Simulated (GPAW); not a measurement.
# Near-edge structure at the Se K edge of MgSe (P6_3mc), part 3 of 3

What does one-electron theory with a core hole give for the Se K edge of MgSe (P6_3mc)?

GPAW 26.7.0; X-ray absorption from dipole matrix elements to empty bands, plane-wave PAW LDA.

So far. Step 3 (Spectrum without a core hole, Se atom 1): Main maxima below 30 eV (height): 5.6 eV (1.53), 12.4 eV (1.10), 17.2 eV (1.23) and 23.2 eV (1.09). A K edge sees empty p states on the absorber. Step 5 (Spectrum with FCH, Se atom 1): Main maxima below 30 eV (height): 4.4 eV (1.64) and 15.6 eV (1.16). 

### 8. Supercell without a hole, the energy reference

Level of this step: plane-wave PAW DFT, LDA, self-consistent field (GPAW).

The cell, mesh and cutoff change for the next run, so it gets a reference energy of its own.

Input file scf.py:

```python
import numpy as np
from ase import Atoms
from ase.parallel import parprint, paropen
from gpaw import GPAW, PW, FermiDirac, Mixer, MixerDif, setup_paths
from gpaw.test import gen
setup_paths.insert(0, '.')
gen('Se', name='nch1s', xcname='LDA', corehole=(1, 0, 0), write_xml=True)
from gpaw.mpi import world
world.barrier()

atoms = Atoms('Se6Mg6',
    cell=[[6.33220082, 3.65589785, 0],
     [6.33220082, -3.65589785, 0],
     [-4.22146721, 0, -6.81671783]],
    scaled_positions=[[0.20777075, 0.54110408, 0.62331224],
     [0.54110408, 0.87443741, 0.62331224],
     [0.87443741, 0.20777075, 0.62331224],
     [0.04110408, 0.70777075, 0.12331224],
     [0.37443741, 0.04110408, 0.12331224],
     [0.70777075, 0.37443741, 0.12331224],
     [0.00056259, 0.33389592, 0.00168776],
     [0.33389592, 0.66722925, 0.00168776],
     [0.66722925, 0.00056259, 0.00168776],
     [0.16722925, 0.83389592, 0.50168776],
     [0.50056259, 0.16722925, 0.50168776],
     [0.83389592, 0.50056259, 0.50168776]],
    pbc=True)
atoms.calc = calc = GPAW(legacy_gpaw=True, mode=PW(600, force_complex_dtype=True), xc='LDA', setups={0: 'nch1s'},
    kpts={'size': (3, 3, 3), 'gamma': True}, occupations=FermiDirac(0.02),
    charge=0, mixer=Mixer(0.1, 5, 50), maxiter=150,
    convergence={'density': 0.0001, 'eigenstates': 1e-6}, txt='scf.txt')
energy = atoms.get_potential_energy() + calc.get_reference_energy()
ef = calc.get_fermi_level()
out = dict(energy=energy, fermi=ef, forces=atoms.get_forces().tolist())
parprint(f'all-electron energy {energy:.4f} eV, Fermi level {ef:.4f} eV')
ev = np.array([[calc.get_eigenvalues(k, s) for k in range(len(calc.get_ibz_k_points()))] for s in range(calc.get_number_of_spins())])
out['homo'], out['lumo'], out['counts'] = ev[ev < ef].max(), ev[ev > ef].min(), sorted(set((ev < ef).sum((0, 2)).tolist()))
out['filled'] = (ev[:, 0] < ef).sum(1).tolist()
import json
with paropen('out.json', 'w') as f:
    json.dump(out, f)
```

Run with:

```console
$ OMP_NUM_THREADS=1 mpirun -n 4 gpaw python scf.py
```

Numbers of over 12 decimals in the logs are rounded to 6 here.

Output:

```text
Input parameters:
  convergence: {density: 0.0001,
                eigenstates: 1e-06}
  kpts: {gamma: True,
         size: (3, 3, 3)}
  maxiter: 150
  mixer: {backend: pulay,
          beta: 0.1,
          method: separate,
          nmaxold: 5,
          weight: 50}
  mode: {ecut: 600.0,
         force_complex_dtype: True,
         name: pw}
  occupations: {fixmagmom: False,
                name: fermi-dirac,
[...]
4s(2) :    -0.642093     1.095786
*s    :     0.357907
4p(4) :    -0.244602     1.027373
*p    :     0.755398
*d    :     0.000000
--------------------------------

Diagonalizing with gridspacing h=0.050

state   all-electron     PAW
-------------------------------
4s:      -0.642093    -0.642657
4p:      -0.244602    -0.244988
*d:                    0.040490
*f:                    0.073581
-------------------------------
all-electron energy -428717.6336 eV, Fermi level 2.4876 eV
[key lines of the parts left out:]
Converged after 12 iterations.
Dipole moment: (-7.565626, 0.000004, 12.385706) |e|*Ang
Free energy:    -51.211668
Fermi level: 2.48756
```

The job ended after 48 s (4 MPI ranks of Intel Xeon Platinum 8488C (Sapphire Rapids), shared host; peak memory 0.39 GiB).

Reference energy: -428717.634 eV with the cores included.

### 9. Spectrum with FCH, Se atom 1

A test of how far the result depends on this setting.

Changed against the first core-hole run: cutoff (eV) to 600.

Input file xas.py:

```python
import numpy as np
from ase import Atoms
from ase.parallel import parprint, paropen
from gpaw import GPAW, PW, FermiDirac, Mixer, MixerDif, setup_paths
from gpaw.test import gen
setup_paths.insert(0, '.')
gen('Se', name='fch1s', xcname='LDA', corehole=(1, 0, 1), write_xml=True)
from gpaw.mpi import world
world.barrier()

atoms = Atoms('Se6Mg6',
    cell=[[6.33220082, 3.65589785, 0],
     [6.33220082, -3.65589785, 0],
     [-4.22146721, 0, -6.81671783]],
    scaled_positions=[[0.20777075, 0.54110408, 0.62331224],
     [0.54110408, 0.87443741, 0.62331224],
     [0.87443741, 0.20777075, 0.62331224],
     [0.04110408, 0.70777075, 0.12331224],
     [0.37443741, 0.04110408, 0.12331224],
     [0.70777075, 0.37443741, 0.12331224],
     [0.00056259, 0.33389592, 0.00168776],
     [0.33389592, 0.66722925, 0.00168776],
     [0.66722925, 0.00056259, 0.00168776],
     [0.16722925, 0.83389592, 0.50168776],
     [0.50056259, 0.16722925, 0.50168776],
     [0.83389592, 0.50056259, 0.50168776]],
    pbc=True)
atoms.calc = calc = GPAW(legacy_gpaw=True, mode=PW(600, force_complex_dtype=True), xc='LDA', setups={0: 'fch1s'},
    kpts={'size': (3, 3, 3), 'gamma': True}, occupations=FermiDirac(0.02),
    charge=0, mixer=Mixer(0.1, 5, 50), maxiter=150,
    convergence={'density': 0.0001, 'eigenstates': 1e-6}, txt='scf.txt')
energy = atoms.get_potential_energy() + calc.get_reference_energy()
ef = calc.get_fermi_level()
out = dict(energy=energy, fermi=ef, forces=atoms.get_forces().tolist())
parprint(f'all-electron energy {energy:.4f} eV, Fermi level {ef:.4f} eV')
ev = np.array([[calc.get_eigenvalues(k, s) for k in range(len(calc.get_ibz_k_points()))] for s in range(calc.get_number_of_spins())])
out['homo'], out['lumo'], out['counts'] = ev[ev < ef].max(), ev[ev > ef].min(), sorted(set((ev < ef).sum((0, 2)).tolist()))
out['filled'] = (ev[:, 0] < ef).sum(1).tolist()

from ase.units import Ha
from gpaw.xas import dipole_matrix_elements
nb = int(calc.get_number_of_electrons() / 2) + 190
top, nb = nb, nb + 8 + nb // 12
nscf = calc.fixed_density(kpts={'size': (3, 3, 3), 'gamma': True}, nbands=nb,
    convergence={'bands': top, 'eigenstates': 5e-3}, maxiter=60, txt='nscf.txt')
cell = atoms.cell.array
ops = [cell.T @ U.T @ np.linalg.inv(cell.T) for U in nscf.wfs.kd.symmetry.op_scc]
filled = [48]  # bands filled in the ground state, by spin
E = np.arange(-6, 34, 0.1)
fwhm = np.interp(E, [4, 25], [2.33, 3.5])
Y, X, zero, highest = 0, 0, 1e9, 1e9
for spin in range(nscf.get_number_of_spins()):
    wfs = nscf.wfs
    mine = wfs.bd.get_slice()  # this rank's bands
    A = dipole_matrix_elements(wfs.setups[0])
    eps = np.zeros((wfs.kd.nibzkpts, nb))
    d = np.zeros((3, A.shape[1], wfs.kd.nibzkpts, nb), complex)
    for kpt in wfs.kpt_u:
        if kpt.s == spin and 0 in kpt.P_ani:
            eps[kpt.k, mine] = kpt.eps_n * Ha
            d[:, :, kpt.k, mine] = (kpt.weight * wfs.nspins / 2) ** 0.5 * np.inner(A, kpt.P_ani[0])
    world.sum(eps)
    world.sum(d)
    T = np.einsum('amkn,bmkn->abkn', d, d.conj()).real
    T = sum(np.einsum('ai,ijkn,bj->abkn', R, T, R) for R in ops) / len(ops)
    empty = np.ones_like(eps, bool) & (np.arange(nb) >= filled[spin])
    zero, highest = min(zero, eps[empty].min()), min(highest, eps[:, top - 1].min())
    lines = [(eps, T, empty)] if spin == 0 else lines + [(eps, T, empty)]
for eps, T, empty in lines:
    f = np.einsum('aakn->akn', T).reshape(3, -1)
    x = eps.ravel() - zero
    w = np.interp(x, E, fwhm) / 2.35482
    g = np.exp(-0.5 * ((E[:, None] - x) / w) ** 2) / (w * (2 * np.pi) ** 0.5)
    Y = Y + (f * empty.ravel()) @ g.T
    X = X + (f * ~empty.ravel()) @ g.T
out.update(E=E.round(2).tolist(), xas=Y.tolist(), xes=X.tolist(), zero=zero, valid=highest - zero, nk=len(eps), nb=nb)
for i in range(0, len(E), 10):
    parprint(f'{E[i]:7.2f}', *(f'{v:10.3e}' for v in Y[:, i]))
import json
with paropen('out.json', 'w') as f:
    json.dump(out, f)
```

Run with:

```console
$ OMP_NUM_THREADS=1 mpirun -n 4 gpaw python xas.py
```

Output:

```text
Input parameters:
  convergence: {density: 0.0001,
                eigenstates: 1e-06}
  kpts: {gamma: True,
         size: (3, 3, 3)}
  maxiter: 150
  mixer: {backend: pulay,
          beta: 0.1,
          method: separate,
          nmaxold: 5,
          weight: 50}
  mode: {ecut: 600.0,
         force_complex_dtype: True,
         name: pw}
  occupations: {fixmagmom: False,
                name: fermi-dirac,
[...]
*p    :     0.350513
*d    :     0.000000
--------------------------------

Diagonalizing with gridspacing h=0.050

state   all-electron     PAW
-------------------------------
4s:      -1.105925    -1.106630
4p:      -0.649487    -0.650084
*d:                   -0.134651
*f:                   -0.017877
-------------------------------
all-electron energy -416050.3720 eV, Fermi level 2.6070 eV
[...]
32.00  6.801e-08  6.802e-08  6.884e-08
  33.00  7.228e-08  7.229e-08  7.536e-08
[key lines of the parts left out:]
Converged after 13 iterations.
Dipole moment: (-8.087356, -0.345357, 12.074065) |e|*Ang
Free energy:    -65.132624
Fermi level: 2.60695
```

Elapsed: 3.3 min, on 4 MPI ranks; peak memory 0.76 GiB; 13 min of CPU time.

```
E (eV)  first run  this run
  -2.0       0.00      0.00
  -1.0       0.01      0.01
   0.0       0.06      0.06
   1.0       0.30      0.30
   2.0       0.77      0.77
   3.0       1.29      1.29
   4.0       1.60      1.60
   5.0       1.59      1.59
   6.0       1.30      1.31
   7.0       1.00      1.00
   8.0       0.83      0.83
   9.0       0.73      0.73
  10.0       0.74      0.74
  11.0       0.86      0.86
  12.0       0.97      0.97
  13.0       1.01      1.01
  14.0       1.06      1.06
  15.0       1.14      1.14
  16.0       1.16      1.16
  17.0       1.08      1.08
  18.0       0.98      0.98
  19.0       0.95      0.95
  20.0       0.96      0.96
  21.0       0.97      0.97
  22.0       0.96      0.96
  23.0       0.91      0.91
  24.0       0.85      0.85
  25.0       0.77      0.77
  26.0       0.71      0.71
  27.0       0.66      0.66
  28.0       0.63      0.63
  29.0       0.63      0.63
  30.0       0.64      0.64
  31.0       0.68      0.68
  32.0       0.72      0.72
```

Against the first run the r.m.s. difference is 0 %. The highest intensity below 24 eV stays at 4.4 eV.

The photon energy of the zero moves by -0.00 eV.

### 10. What the core hole does

Both curves are counted from their own zero, so only the shift of weight within the empty states shows.

```csv
E (eV),no hole,FCH
-2.0,0.00,0.00
-1.0,0.01,0.01
0.0,0.05,0.06
1.0,0.23,0.30
2.0,0.60,0.77
3.0,1.03,1.29
4.0,1.32,1.60
5.0,1.50,1.59
6.0,1.50,1.30
7.0,1.29,1.00
8.0,1.05,0.83
9.0,0.81,0.73
10.0,0.67,0.74
11.0,0.82,0.86
12.0,1.07,0.97
13.0,1.07,1.01
14.0,0.96,1.06
15.0,0.97,1.14
16.0,1.12,1.16
17.0,1.23,1.08
18.0,1.16,0.98
19.0,1.00,0.95
20.0,0.91,0.96
21.0,0.94,0.97
22.0,1.03,0.96
23.0,1.09,0.91
24.0,1.05,0.85
25.0,0.91,0.77
26.0,0.74,0.71
27.0,0.65,0.66
28.0,0.63,0.63
29.0,0.65,0.63
30.0,0.68,0.64
31.0,0.72,0.68
32.0,0.72,0.72
```

With each curve scaled to its own mean, the area from −2 to 6 eV with the hole is 6.3 against 5.5, and the centre of weight from −1 to 20 eV moves by -0.3 eV (first and strongest maxima below 20 eV: 5.6 eV (1.53), 12.4 eV (1.10) and 17.2 eV (1.23) without the hole, 4.4 eV (1.64) and 15.6 eV (1.16) with it), a small effect on these measures.

### 11. Results

| Quantity | Value |
| --- | --- |
| absorber and edge | Se K, atom 1 of the ground-state input (counted from 1) |
| surroundings | 4 Mg at 2.57 Å (tetrahedral, site symmetry 3m) |
| highest intensity below 24 eV | 4.4 eV above the zero, height 1.64 |

**Reading.** The Se K edge of atom 1, with 4 Mg at 2.57 Å (tetrahedral, site symmetry 3m), has its highest intensity of the first 24 eV at 4.4 eV above the zero, 1.6 times the mean level of the first 20 eV (Gaussian full width 2.33 eV up to 4 eV, rising linearly to 3.5 eV at 25 eV). With each curve scaled to its own mean, the area from −2 to 6 eV with the hole is 6.3 against 5.5, and the centre of weight from −1 to 20 eV moves by -0.3 eV (first and strongest maxima below 20 eV: 5.6 eV (1.53), 12.4 eV (1.10) and 17.2 eV (1.23) without the hole, 4.4 eV (1.64) and 15.6 eV (1.16) with it), a small effect on these measures. A cell with holes 4.2 Å apart changes the curve by 9 % r.m.s. (8 % after the best shift). Changing the cutoff (eV) to 600 alters the shape by 0 % r.m.s., so this setting is converged. The script folds with a Gaussian, whereas the core hole's own line is a Lorentzian, so the onset is too steep and the first peak too high. The mesh is coarse (0.35 Å⁻¹ between points), so small maxima may be mesh ripples. The structure is a computed Materials Project entry and may be a hypothetical form.

[Banner, clock and machine lines of the logs are left out without a mark of their own.]

[Logs are printed without paths, hosts, clocks, repeated set-up lines and the standing remarks that a program may print on its own settings, such as how far it seeks lower states.]

[Hosts, paths, dates, database ids (printed as entryN), source tags and the programs' standing remarks are cut or masked in the printed files.]

[Lists of maxima count a maximum above −3 eV only where it reaches 4 % of the highest in the window and stands out from its surroundings by 2 % of it (1.5 % where it reaches 55 %); shoulders and weaker maxima are passed over, and of the rest the first, up to two pre-edge ones and the few strongest are named.]
